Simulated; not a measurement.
## From PBE to G0W0: TlGaSe2 (I4/mcm)

Aim: the quasiparticle gap of TlGaSe2 (I4/mcm), starting from PBE.

Main program and level: unnamed code; PBE, then G0W0 on it, plane waves, PAW.

### 1. Starting point

It takes space group I4/mcm (No. 140, tetragonal). The conventional cell has a = 8.053 Å, b = 8.053 Å, c = 6.417 Å, α = 90.00°, β = 90.00°, γ = 90.00°. Nearest to Tl lie 2 Tl at 3.21 Å and 8 Se at 3.44 Å. Nearest to Ga lie 4 Se at 2.40 Å. Nearest to Se lie 2 Ga at 2.40 Å and 4 Tl at 3.44 Å. Farther neighbours and most contacts between anions are not listed.

The cell and positions come from the Crystallography Open Database and are kept as given unless a step says otherwise. Spin-orbit coupling is left out unless a step names it. The default PAW set here is soft_2. Its files were made with PBE.

### 2. The PBE band structure

Levels along a band path and on the mesh show where this functional puts the band edges.

This step: DFT, PBE, plane waves, PAW.

Input file input.yaml:

```yaml
crystal:
  lattice:
    - [-4.0265, 4.0265, 3.2085]
    - [4.0265, -4.0265, 3.2085]
    - [4.0265, 4.0265, -3.2085]
  atoms:
    - { symbol: Tl, position: [0.25, 0.25, 0.0] }
    - { symbol: Tl, position: [0.75, 0.75, 0.0] }
    - { symbol: Ga, position: [0.75, 0.25, 0.5] }
    - { symbol: Ga, position: [0.25, 0.75, 0.5] }
    - { symbol: Se, position: [0.657, 0.157, 0.814] }
    - { symbol: Se, position: [0.157, 0.343, 0.5] }
    - { symbol: Se, position: [0.343, 0.843, 0.186] }
    - { symbol: Se, position: [0.843, 0.657, 0.5] }
kpoints:
  mp_grid: { grid: [6, 6, 6] }
  band_path:
    path:
      - [[0.0, 0.0, 0.0], [7.057203904946e-18, -7.057203904946e-18, 0.5], [-0.5, 0.5, 0.5], [0.0, 0.0, 0.0], [0.4087408454689, 0.4087408454689, -0.4087408454689]]
      - [[-0.4087408454689, 0.5912591545311, 0.4087408454689], [-0.5, 0.5, 0.5]]
      - [[7.057203904946e-18, -7.057203904946e-18, 0.5], [0.25, 0.25, 0.25], [4.844601671377e-18, 0.5, -4.844601671377e-18], [0.0, 0.0, 0.0]]
    npoints: 10
hamiltonian:
  xc: pbe
scf:
  occupations: { method: fermi_dirac, width: 0.02 }
  n_extra_bands: 6
output:
  forces: true
  stress: true
  eigenvalues: true
  write_density: true
  write_potential: true
  elf: true
  volumetric_format: npy
```

Launch:

```bash
$ dft run input.yaml --threads 3 --pin off --max-ram 64512MiB --backend cuda --events-out ev --progress --plain --runs-dir out --devices 1 --max-vram 24GiB  # rebuilt from the run's record
```

Numbers of over 12 decimals in the logs are rounded to 6 here.

The program printed:

```text
scf.n_extra_bands = 6 over 58 filled bands (N_el = 116.0): the run solves 64 bands
GPUs: using 1 of 1 available (devices: 1).
Engine: dft, x86_64-unknown-linux-gnu
Pseudopotentials: kind: paw
Pseudopotential: Tl, paw, valence charge 13, recommended cutoff 420 eV (normal), Tl.paw
Pseudopotential: Ga, paw, valence charge 13, recommended cutoff 420 eV (normal), Ga.paw
Pseudopotential: Se, paw, valence charge 16, recommended cutoff 420 eV (normal), Se.paw
Functional definition: PBE
  parameter kappa = 0.804
  parameter beta = 0.066725
  exchange = pbe_x(kappa = kappa, mu = beta*pi^2/3)
  correlation = pbe_c(beta = beta)
device memory: the entry about to start is reckoned to put 4.7 GiB on a device that reports 78.6 GiB free (of which the cap on the GPU budget leaves the run 24.0 GiB)
GPU FFT provider: cuFFT
GPU libraries: cuBLAS 13.8.2, cuFFT 12.4.0, cuSOLVER 12.3.4
Crystal: 8 atoms, lattice volume = 208.074 Å³
Basis set: ecut = 420 eV, 4047 PW (Γ), exchange–correlation on 90×90×90 points (8 copies of the dense FFT grid, shifted against one another)
Bands: 64, of which v1, the nominal top of the filled ones, is band 58 counted from 1 (57 counted from 0)
Symmetry: 16 space group operations
Space group: I4/mcm (ITA 140), of the structure as read, at distance tolerance 5.9e-5 Å
k-points: 30 of 216
Non-local potential: Tl, projectors of the file, l = 0: 2, l = 1: 2, l = 2: 2, l = 3: 1
Non-local potential: Ga, projectors of the file, l = 0: 2, l = 1: 2, l = 2: 3, l = 3: 1
Non-local potential: Se, projectors of the file, l = 0: 2, l = 1: 2, l = 2: 3, l = 3: 1
PAW form: soft (Blöchl's): semilocal exchange-correlation on the pseudo side does not see the compensation charge
PAW one-centre angular grid: Tl, 590 points (default); XC on 64 Gauss nodes
PAW one-centre angular grid: Ga, 590 points (default); XC on 64 Gauss nodes
PAW one-centre angular grid: Se, 590 points (default); XC on 64 Gauss nodes
Initial density: superposition of atomic densities (neutral atoms: chi_scale 0, normalization atom), corrected by the library's trained network
Initial wavefunctions: pseudopotential atomic-orbital guess
GPU buffer pool allocated for 91125 grid points (all kernels)
GPU transforms: local potential and band sums: pruned to the plane-wave sphere, on 45×45×45
Functional: x = pbe(κ = 0.804, μ = 0.219515), c = pbe(β = 0.066725)
SCF iter   1: F=—  HF=-52335.019228 eV  |F-HF|=—  |Δ(HF+E_count)|=         —  Δρ=7.49e-4  dr2=7.17e-4  ethr=1.77e-3  ⟨swp⟩=6.0  Hψ=7852  notcnv=0
preconditioner: auto → Resta (q_TF=auto, 2.475 Å⁻¹)  ε∞=4.4  [insulator: Δε(μ)=0.475 eV  Ē_g=12.220 eV  σ=0.020 eV  W_gap=1.00  n_scr=54 (ndim 8)  ℏωp=22.4 eV  f_vac=0.020  D(μ)=0.00/eV (n_scr^D=0)  ε∞_Penn≈4.4]
SCF iter   2: F=—  HF=-52335.019622 eV  |F-HF|=—  |Δ(HF+E_count)|=   3.94e-4  Δρ=4.42e-4  dr2=2.42e-4  ethr=6.18e-7  ⟨swp⟩=2.0  Hψ=4135  notcnv=0
SCF iter   3: F=—  HF=-52335.020086 eV  |F-HF|=—  |Δ(HF+E_count)|=   4.63e-4  Δρ=2.21e-4  dr2=7.65e-5  ethr=2.09e-7  ⟨swp⟩=2.0  Hψ=3630  notcnv=0
SCF iter   4: F=—  HF=-52335.020261 eV  |F-HF|=—  |Δ(HF+E_count)|=   1.76e-4  Δρ=3.81e-5  dr2=2.93e-6  ethr=6.59e-8  ⟨swp⟩=2.0  Hψ=2730  notcnv=0
SCF iter   5: F=—  HF=-52335.020260 eV  |F-HF|=—  |Δ(HF+E_count)|=   9.54e-7  Δρ=1.54e-5  dr2=4.90e-7  ethr=2.52e-9  ⟨swp⟩=2.0  Hψ=3630  notcnv=0
SCF iter   6: F=—  HF=-52335.020260 eV  |F-HF|=—  |Δ(HF+E_count)|=   3.51e-7  Δρ=8.79e-6  dr2=1.32e-7  ethr=8.62e-11  ⟨swp⟩=11.1  Hψ=17845  notcnv=0
SCF iter   7: F=-52335.020260 eV  HF=-52335.020260 eV  |F-HF|=5.11e-9  |Δ(HF+E_count)|=   5.97e-8  Δρ=2.33e-6  dr2=1.36e-8  ethr=8.62e-11  ⟨swp⟩=8.0  Hψ=15210  notcnv=0
SCF 1 converged in 7 iterations: F = -52335.020260 eV  dr2 = 1.36e-8
  greatest PAW one-centre occupation: 1.000 electrons in one spin orbital (limit 2), on the Se atom at site 4 (counted from 0), in its partial waves of l = 2
device memory: the entry about to start is reckoned to put 11.7 GiB on a device that reports 76.5 GiB free (of which the cap on the GPU budget leaves the run 24.0 GiB)
NSCF: frozen V_eff on 83 k-points, pencils in batches of 32, up to order 284
SCF converged after 7 iterations
Free energy (F): -52335.020260 eV
Harris-Foulkes:  -52335.020260 eV  (|F-HF|=5.11e-9)
Internal energy: -52335.020260 eV  (E = F + TS)
E sigma→0 (E₀):  -52335.020260 eV
Entropy (-TS):   -0.000000 eV (-0.000 meV/atom)
Fermi energy:    7.841893 eV
--- Per-component energies (eV) ---
  E_band       = -1683.564723
  E_kinetic    = 1372.734240
  E_local      = -16522.675259  (includes V_loc(G=0)·N_el)
  E_nonlocal   = -895.652348
  E_hartree    = 7823.848753
  E_xc         = -1018.562009
  E_vxc        = -795.133236  (∫ρ·V_xc dr)
  E_paw        = -31950.153674  (= ΣΔE_a)
  E_vpaw       = -490.537669  (= ΣTr[D̂ρ^β])
  E_aug_tail   = -0.002532  (compensation charges beyond the density's cutoff)
  E_ewald      = -11144.557432
  E_smearing   = -0.000000  (= −TS)
  E_closure    = -0.000000  (closes the sum)
  Σ components = -52335.020260   (vs F -52335.020260, Δ=0.00e0)
--- Forces (eV/Å), atoms counted from 1 ---
  atom   1  Tl     0.00000000     0.00000000     0.00000000
  atom   2  Tl    -0.00000000     0.00000000     0.00000000
  atom   3  Ga     0.00000000     0.00000000     0.00000000
  atom   4  Ga     0.00000000     0.00000000     0.00000000
  atom   5  Se     0.55882995     0.55882995     0.00000000
  atom   6  Se    -0.55882995     0.55882995    -0.00000000
  atom   7  Se    -0.55882995    -0.55882995     0.00000000
  atom   8  Se     0.55882995    -0.55882995     0.00000000
  max |Σ_I F_I| component: 3.47e-18 eV/Å
--- Stress (GPa, compression-positive) ---
        3.408174       0.000000       0.000000
        0.000000       3.408174      -0.000000
        0.000000       0.000000       4.131044
  P = ⅓ Tr σ = 3.6491 GPa (36.491 kbar)
--- Band table (eV; the first three rows and the last of 30) ---
  k-point 0: bands = [... 54 lower, 6.5347, 6.5528, 6.7496, 6.7496, 10.3116, 10.5684, 10.9935, 10.9935, ... 2 higher]
  k-point 1: bands = [... 54 lower, 6.1379, 6.4887, 6.8646, 6.9952, 9.9552, 9.9705, 10.8197, 11.3243, ... 2 higher]
  k-point 2: bands = [... 54 lower, 6.2650, 6.2674, 6.8599, 7.0848, 9.2362, 9.6860, 10.0319, 11.2622, ... 2 higher]
  k-point 29: bands = [... 54 lower, 6.0069, 6.0069, 6.9965, 7.6060, 8.0713, 10.4864, 10.9603, 10.9603, ... 2 higher]
```

It took 10 s on 1 × NVIDIA H100 80GB HBM3 (shared by 3 runs) with 3 threads of AMD EPYC 7R13 (Zen 3), shared host; peak memory 1.1 GiB; 4.7 s of CPU time.

Reading the cycles: dr2 is the Hartree energy of the density residual (eV), the measure of convergence; HF is the Harris–Foulkes estimate of the energy, which meets the free energy F at convergence.

This step gave:

* pressure: 3.649 GPa
* filled bands: 58
* gap: 0.4652 eV
* valence top at: k = (-0.454, 0.546, 0.454)
* conduction bottom at: M
* least direct gap: 0.4652 eV

Over mesh and path the gap is 0.465 eV, from k = (-0.454, 0.546, 0.454) to k = (-0.500, 0.500, 0.500), and equal within 1 meV to the least direct gap at k = (-0.500, 0.500, 0.500).

Electronic bands along the path, in eV, zero at the top of the highest nominally filled band:

```
     point  band 55  band 56  band 57  band 58  band 59  band 60  band 61  band 62
         Γ    -1.07    -1.05    -0.86    -0.86     2.71     2.96     3.39     3.39
   halfway    -1.55    -1.21    -0.71    -0.54     2.01     2.15     2.79     4.07
         X    -1.59    -0.88    -0.82    -0.64     1.19     2.01     2.10     3.22
   halfway    -1.53    -1.30    -0.86    -0.41     0.79     2.25     2.78     3.50
         M    -1.60    -1.60    -0.61     0.00     0.47     2.88     3.35     3.35
   halfway    -1.54    -1.33    -1.20    -0.50     1.51     2.31     2.67     3.67
         Γ    -1.07    -1.05    -0.86    -0.86     2.71     2.96     3.39     3.39
   halfway    -1.09    -1.09    -0.92    -0.43     2.37     2.97     2.97     3.70
         Z    -1.48    -1.48    -0.65     0.00     0.96     2.63     2.63     3.11
jump to Z0    -1.48    -1.48    -0.65     0.00     0.96     2.63     2.63     3.11
   halfway    -1.58    -1.58    -0.62     0.00     0.59     2.94     3.04     3.04
         M    -1.60    -1.60    -0.61     0.00     0.47     2.88     3.35     3.35
 jump to X    -1.59    -0.88    -0.82    -0.64     1.19     2.01     2.10     3.22
   halfway    -1.51    -1.23    -0.70    -0.57     1.39     2.37     2.83     3.68
         P    -1.27    -1.27    -0.86    -0.86     2.18     2.18     4.07     4.07
   halfway    -1.30    -1.30    -0.88    -0.88     2.27     2.27     3.97     3.97
         N    -1.08    -1.08    -0.87    -0.87     2.32     2.32     3.68     3.68
   halfway    -1.24    -1.08    -1.06    -0.67     2.49     2.87     3.11     3.50
         Γ    -1.07    -1.05    -0.86    -0.86     2.71     2.96     3.39     3.39
```

ELF in the ac plane of the conventional cell at fractional y = 0.000, with atoms of Tl and Ga within 0.2 Å of it. It is the smooth field of the valence electrons, not physical close to the nuclei.

Values, 10 rows by 16 columns, each cell a mean:
```
0.30 0.24 0.13 0.24 0.54 0.60 0.47 0.27 0.23 0.40 0.57 0.59 0.34 0.12 0.20 0.29
0.24 0.38 0.27 0.11 0.22 0.37 0.30 0.17 0.14 0.25 0.36 0.28 0.12 0.20 0.38 0.28
0.05 0.32 0.33 0.10 0.10 0.23 0.23 0.08 0.06 0.18 0.25 0.13 0.07 0.25 0.39 0.09
0.32 0.38 0.23 0.12 0.31 0.44 0.35 0.22 0.19 0.30 0.44 0.37 0.16 0.16 0.35 0.35
0.23 0.18 0.10 0.27 0.59 0.62 0.48 0.26 0.22 0.41 0.59 0.63 0.40 0.11 0.15 0.22
0.30 0.24 0.12 0.23 0.54 0.60 0.47 0.27 0.23 0.40 0.57 0.59 0.34 0.12 0.20 0.29
0.23 0.38 0.27 0.10 0.22 0.37 0.30 0.17 0.14 0.26 0.37 0.28 0.12 0.20 0.38 0.28
0.05 0.32 0.33 0.10 0.09 0.23 0.23 0.08 0.06 0.18 0.25 0.14 0.07 0.25 0.39 0.09
0.32 0.38 0.23 0.12 0.31 0.44 0.35 0.22 0.19 0.30 0.44 0.38 0.17 0.17 0.35 0.35
0.23 0.18 0.11 0.28 0.58 0.62 0.48 0.26 0.22 0.41 0.59 0.62 0.40 0.12 0.15 0.22
```
Columns run along a (8.1 Å), rows up along c (6.4 Å), edges of the conventional cell, whose origin can differ from the input's. Atoms in or near the plane, at fractional coordinates: Tl at (0.00, 0.75), Tl at (0.00, 0.25), Ga at (0.50, 0.25), Ga at (0.50, 0.75).

Electrostatic potential energy in the ac plane of the conventional cell at fractional y = 0.000, with atoms of Tl and Ga within 0.2 Å of it. With pseudopotentials it is smooth inside the atoms' cores, unlike the true potential.

Ten even steps from '_' (-37 eV) to '@' (11 eV), each cell a mean:
```
%%@@@@@@@@@@@@@@@@@@@@@@@@@@@@@@@@@@@@@@@@@@%%
++##%%@@@@@@@@@@@@%%%%####%%@@@@@@@@@@@@@@##**
__::**%%@@@@@@@@@@##++====**%%@@@@@@@@@@##==..
____--%%@@@@@@@@%%**========##@@@@@@@@@@**____
____::##@@@@@@@@%%++========##@@@@@@@@%%++____
____==%%@@@@@@@@%%**======++%%@@@@@@@@@@**::__
::==##@@@@@@@@@@@@%%**++**##%%@@@@@@@@@@%%**--
##%%@@@@@@@@@@@@@@@@%%%%%%@@@@@@@@@@@@@@@@%%%%
@@@@@@@@@@@@@@@@@@@@@@@@@@@@@@@@@@@@@@@@@@@@@@
%%@@@@@@@@@@@@@@@@@@@@@@@@@@@@@@@@@@@@@@@@@@%%
++##%%@@@@@@@@@@@@%%%%####%%@@@@@@@@@@@@@@##**
__::**%%@@@@@@@@@@##++====**%%@@@@@@@@@@##==..
____--%%@@@@@@@@%%**========##@@@@@@@@@@**____
____::##@@@@@@@@%%++========##@@@@@@@@%%++____
____==%%@@@@@@@@%%**======++%%@@@@@@@@@@**::__
::==##@@@@@@@@@@@@%%**++**##%%@@@@@@@@@@%%**--
##%%@@@@@@@@@@@@@@@@%%%%%%@@@@@@@@@@@@@@@@%%%%
@@@@@@@@@@@@@@@@@@@@@@@@@@@@@@@@@@@@@@@@@@@@@@
```
Columns run along a (8.1 Å; values clipped at the 3rd and 97th percentile), rows up along c (6.4 Å), edges of the conventional cell, whose origin can differ from the input's. Atoms in or near the plane, at fractional coordinates: Tl at (0.00, 0.75), Tl at (0.00, 0.25), Ga at (0.50, 0.25), Ga at (0.50, 0.75).

[end of part 1 of 2]

[Paths, hosts, dates, memory and timing lines, banners, echoed tables and standing remarks are left out of the program output.]

[Logs are printed without paths, hosts, clocks, repeated set-up lines and the standing remarks that a program may print on its own settings, such as how far it seeks lower states.]

[Runs of the session that timed out or met a known fault of the program may be left out.]

[Cells called generated may have been cut or substituted from an entry of the Crystallography Open Database or the Materials Project.]

[Hosts, paths, dates, database ids (printed as entryN), source tags and the programs' standing remarks are cut or masked in the printed files.]

[Where an RPA ε∞ is given, it is that of the G0W0 mesh and is not shown converged in it. Names of k-points follow the symmetry that the program found, which can be lower than the space group named. Band edges on a path are those of the sampled points; other points can move an edge, and change direct to indirect where valleys lie close.]

[Hybrid gaps are those of their k-mesh and are not shown converged in it.]
